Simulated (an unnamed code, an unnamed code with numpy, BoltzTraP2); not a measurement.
# RbH: deformation potentials from strained cells, part 2 of 2

Wanted: volume and shear deformation potentials of RbH, with elastic constants from the same runs. The cell was relaxed beforehand at this level; its volume lies 11.9 % under that of the starting entry.

unnamed code; DFT LDA, scalar-relativistic, plane waves, PAW.

So far. Step 6 (Strained cell: along z, +0.5 %): At this level the gap is 2.43 eV on the k-mesh of the self-consistent run, which can miss the band edges. Step 7 (Strained cell: along z, -0.5 %): The run ends at a pressure of 0.08 GPa.

The database entry behind the starting cell differs from later determinations by our own check (0.1 to 0.3 % short, probably kX units), so it need not match the best structure at ambient conditions.

### Step 8. Strained cell: shear along [111], +0.5 %

A shear along [111] gives the trigonal potential and C44.

The cell differs from the one that the last finished run ended in (a 4.081 → 4.112 Å, b 4.081 → 4.112 Å, c 4.092 → 4.112 Å, α 59.9 → 59.3°, β 59.9 → 59.3°, γ 60.2 → 59.3°).

File input.yaml:

```yaml
crystal:
  lattice:
    - [0.0289319455, 2.9076605189, 2.9076605189]
    - [2.9076605189, 0.0289319455, 2.9076605189]
    - [2.9076605189, 2.9076605189, 0.0289319455]
  atoms:
    - { symbol: Rb, position: [0.0, 0.0, 0.0] }
    - { symbol: H, position: [0.5, 0.5, 0.5] }
kpoints:
  mp_grid: { grid: [6, 6, 6] }
hamiltonian:
  xc: lda
scf:
  occupations: { method: gaussian, width: 0.01 }
  n_extra_bands: 6
output:
  forces: true
  stress: true
  eigenvalues: true
  eigenstates:
    kpoints:
      - [0.0, 0.5, 0.0]
      - [0.5, 0.0, 0.0]
      - [0.0, 0.0, 0.5]
      - [0.5, 0.5, 0.5]
      - [0.0, 0.5, 0.0]
      - [0.5, 0.0, 0.0]
      - [0.0, 0.0, 0.5]
      - [0.5, 0.5, 0.5]
  write_potential: true
  volumetric_format: npy
```

Launch:

```bash
> dft run input.yaml --threads 2 --pin off --max-ram 5120MiB --backend cpu --events-out ev --progress --plain --runs-dir out
```

Numbers of over 12 decimals in the logs are rounded to 6 here.

The log of the run:

```text
[...]
Crystal: 2 atoms, lattice volume = 48.432 Å³
Basis set: ecut = 420 eV, 941 PW (Γ)
Bands: 11, of which v1, the nominal top of the filled ones, is band 5 counted from 1 (4 counted from 0)
Symmetry: 12 space group operations
[...]
k-points: 32 of 216
[...]
k-point 0: bands = [... 1 lower, -7.0577, -7.0495, -7.0495, 0.5723, 9.4160, 9.5899, 9.5899, 10.0194, ... 2 higher]
  k-point 1: bands = [... 1 lower, -7.2619, -7.0770, -7.0721, 1.0537, 8.2972, 9.5669, 9.7451, 9.7979, ... 2 higher]
  k-point 2: bands = [... 1 lower, -7.6427, -7.1166, -7.1165, 2.1397, 6.3408, 9.1322, 9.2780, 10.2399, ... 2 higher]
  k-point 31: bands = [... 1 lower, -7.8002, -7.1253, -7.1253, 2.8649, 5.2923, 8.9732, 8.9732, 11.0651, ... 2 higher]
[key lines of the parts left out:]
SCF converged after 6 iterations
Free energy (F): -3186.784627 eV
Fermi energy:    4.094415 eV
P = ⅓ Tr σ = -0.0001 GPa (-0.001 kbar)
```

Run time: 0.82 s. Hardware: 2 threads of Arm Neoverse V2, shared host; peak memory 0.33 GiB; 1.4 s of CPU time.

From the run's Fermi level; bands 1 to 5 are filled. Levels at the listed points:

```csv
k1,k2,k3,band 3 (eV),band 4 (eV),band 5 (eV),band 6 (eV),band 7 (eV),band 8 (eV)
0,0.5,0,-11.23,-11.23,-1.198,1.227,4.734,4.878
0.5,0,0,-11.23,-11.23,-1.198,1.227,4.734,4.878
0,0,0.5,-11.23,-11.23,-1.198,1.227,4.734,4.878
0.5,0.5,0.5,-11.22,-11.22,-1.23,1.198,4.879,4.879
0,0.5,0,-11.23,-11.23,-1.198,1.227,4.734,4.878
0.5,0,0,-11.23,-11.23,-1.198,1.227,4.734,4.878
0,0,0.5,-11.23,-11.23,-1.198,1.227,4.734,4.878
0.5,0.5,0.5,-11.22,-11.22,-1.23,1.198,4.879,4.879
```

The run ends at a pressure of 0.00 GPa.

### Step 9. Strained cell: shear along [111], -0.5 %

The same strain reversed: the difference of the two runs gives the linear term.

The cell differs from the one that the last finished run ended in (a 4.112 → 4.071 Å, b 4.112 → 4.071 Å, c 4.112 → 4.071 Å, α 59.3 → 60.7°, β 59.3 → 60.7°, γ 59.3 → 60.7°).

input.yaml, as its differences from that of step 8:

```diff
@@ -2,5 +2,5 @@
   lattice:
-    - [0.0289319455, 2.9076605189, 2.9076605189]
-    - [2.9076605189, 0.0289319455, 2.9076605189]
-    - [2.9076605189, 2.9076605189, 0.0289319455]
+    - [-0.0289319455, 2.8787285734, 2.8787285734]
+    - [2.8787285734, -0.0289319455, 2.8787285734]
+    - [2.8787285734, 2.8787285734, -0.0289319455]
   atoms:
```

The log of the run:

```text
[...]
Crystal: 2 atoms, lattice volume = 48.432 Å³
Basis set: ecut = 420 eV, 941 PW (Γ)
Bands: 11, of which v1, the nominal top of the filled ones, is band 5 counted from 1 (4 counted from 0)
Symmetry: 12 space group operations
[...]
k-points: 32 of 216
[...]
k-point 0: bands = [... 1 lower, -7.0548, -7.0548, -7.0471, 0.5723, 9.4797, 9.4797, 9.6300, 10.0261, ... 2 higher]
  k-point 1: bands = [... 1 lower, -7.2621, -7.0740, -7.0693, 1.0492, 8.2343, 9.6028, 9.7240, 9.8578, ... 2 higher]
  k-point 2: bands = [... 1 lower, -7.6372, -7.1117, -7.1113, 2.1282, 6.3131, 9.1605, 9.3072, 10.2712, ... 2 higher]
  k-point 31: bands = [... 1 lower, -7.8239, -7.1436, -7.1436, 2.9122, 5.3349, 8.8618, 8.8618, 11.0179, ... 2 higher]
[key lines of the parts left out:]
SCF converged after 6 iterations
Free energy (F): -3186.784646 eV
Fermi energy:    4.109633 eV
P = ⅓ Tr σ = -0.0002 GPa (-0.002 kbar)
```

Elapsed: 0.8 s, on 2 threads; peak memory 0.33 GiB.

From the run's Fermi level; bands 1 to 5 are filled. Levels at the listed points:

```csv
k1,k2,k3,band 3 (eV),band 4 (eV),band 5 (eV),band 6 (eV),band 7 (eV),band 8 (eV)
0,0.5,0,-11.24,-11.24,-1.229,1.198,4.755,4.901
0.5,0,0,-11.24,-11.24,-1.229,1.198,4.755,4.901
0,0,0.5,-11.24,-11.24,-1.229,1.198,4.755,4.901
0.5,0.5,0.5,-11.25,-11.25,-1.198,1.225,4.752,4.752
0,0.5,0,-11.24,-11.24,-1.229,1.198,4.755,4.901
0.5,0,0,-11.24,-11.24,-1.229,1.198,4.755,4.901
0,0,0.5,-11.24,-11.24,-1.229,1.198,4.755,4.901
0.5,0.5,0.5,-11.25,-11.25,-1.198,1.225,4.752,4.752
```

The run ends at a pressure of 0.00 GPa.

### Step 10. Deformation potentials

Levels of different cells share no zero. Differences between bands need none; single edges are taken against the potential at the nuclei and a deep semicore band.

This step: DFT LDA, scalar-relativistic, plane waves, PAW (unnamed code with numpy post-processing).

This step gave:

* bulk modulus: 14.8 GPa
* conduction volume potential: 0.914 eV, from the deepest semicore band
* valence volume potential: -0.226 eV, from the deepest semicore band
* C11: 35.2 GPa
* C12: 4.5 GPa
* C44: 7.6 GPa
* Ξu of the L valleys: -2.132 eV, Herring-Vogt Xi_u of that conduction valley
* volume deformation potential of the gap: 1.14 eV, dE_gap/dlnV
* pressure coefficient of the gap: -77.3 meV/GPa

Central differences at +-0.005; hydro per unit volume strain; trig: xy = yz = xz; mean over a degenerate set; potential at the nuclei: smooth potential under a Gaussian of 0.2 Å, mean over atoms; neither reference gives absolute potentials. Deformation, by row:

```csv
strain,band,point,kx (Å⁻¹),ky (Å⁻¹),kz (Å⁻¹),"dE/d(strain), from the electrostatic potential at the nuclei (eV)",the same from the deepest semicore band (eV),lowest branch less the mean (eV),highest branch less the mean (eV)
hydro,conduction,L,-0.543,0.543,-0.543,1.071,0.914,-,-
hydro,valence,L,-0.543,0.543,-0.543,-0.069,-0.226,-,-
zz,conduction,L,-0.543,0.543,-0.543,1.069,0.915,-,-
zz,valence,L,-0.543,0.543,-0.543,-0.064,-0.217,-,-
trig,conduction,L,-0.543,0.543,-0.543,1.42,1.422,-,-
trig,conduction,L,-0.543,-0.543,-0.543,-4.264,-4.263,-,-
trig,valence,L,-0.543,0.543,-0.543,1.577,1.579,-,-
trig,valence,L,-0.543,-0.543,-0.543,-4.726,-4.724,-,-
```

One per cent more volume, by uniform scaling, moves the gap of 2.43 eV by +11 meV.

### Step 11. Summary of results

```yaml
bulk_modulus: 14.8 GPa
conduction_volume_potential: 0.914 eV, from the deepest semicore band
valence_volume_potential: -0.226 eV, from the deepest semicore band
c11: 35.2 GPa
c12: 4.5 GPa
c44: 7.6 GPa
u_of_the_l_valleys: -2.132 eV, Herring-Vogt Xi_u of that conduction valley
volume_deformation_potential_of_the_gap: 1.14 eV, dE_gap/dlnV
pressure_coefficient_of_the_gap: -77.3 meV/GPa
```

**Reading.** The gap changes by 1.14 eV per unit of uniform volume strain, and by -77 meV per GPa of hydrostatic pressure. Uniform shrinking of the cell narrows the gap. A shear along [111] splits the equivalent conduction valleys, which repopulates them and changes the conductivity mass. Differences between bands need no reference. Shifts of a single edge depend on the reference, and neither one used here is absolute. Spin–orbit coupling is left out, which can shift and split bands of the heavier elements.

[Launcher and loader lines and one remark on files are left out of these logs.]

[Logs are printed without paths, hosts, clocks, repeated set-up lines and the standing remarks that a program may print on its own settings, such as how far it seeks lower states.]

[Hosts, paths, dates, database ids (printed as entryN), source tags and the programs' standing remarks are cut or masked in the printed files.]
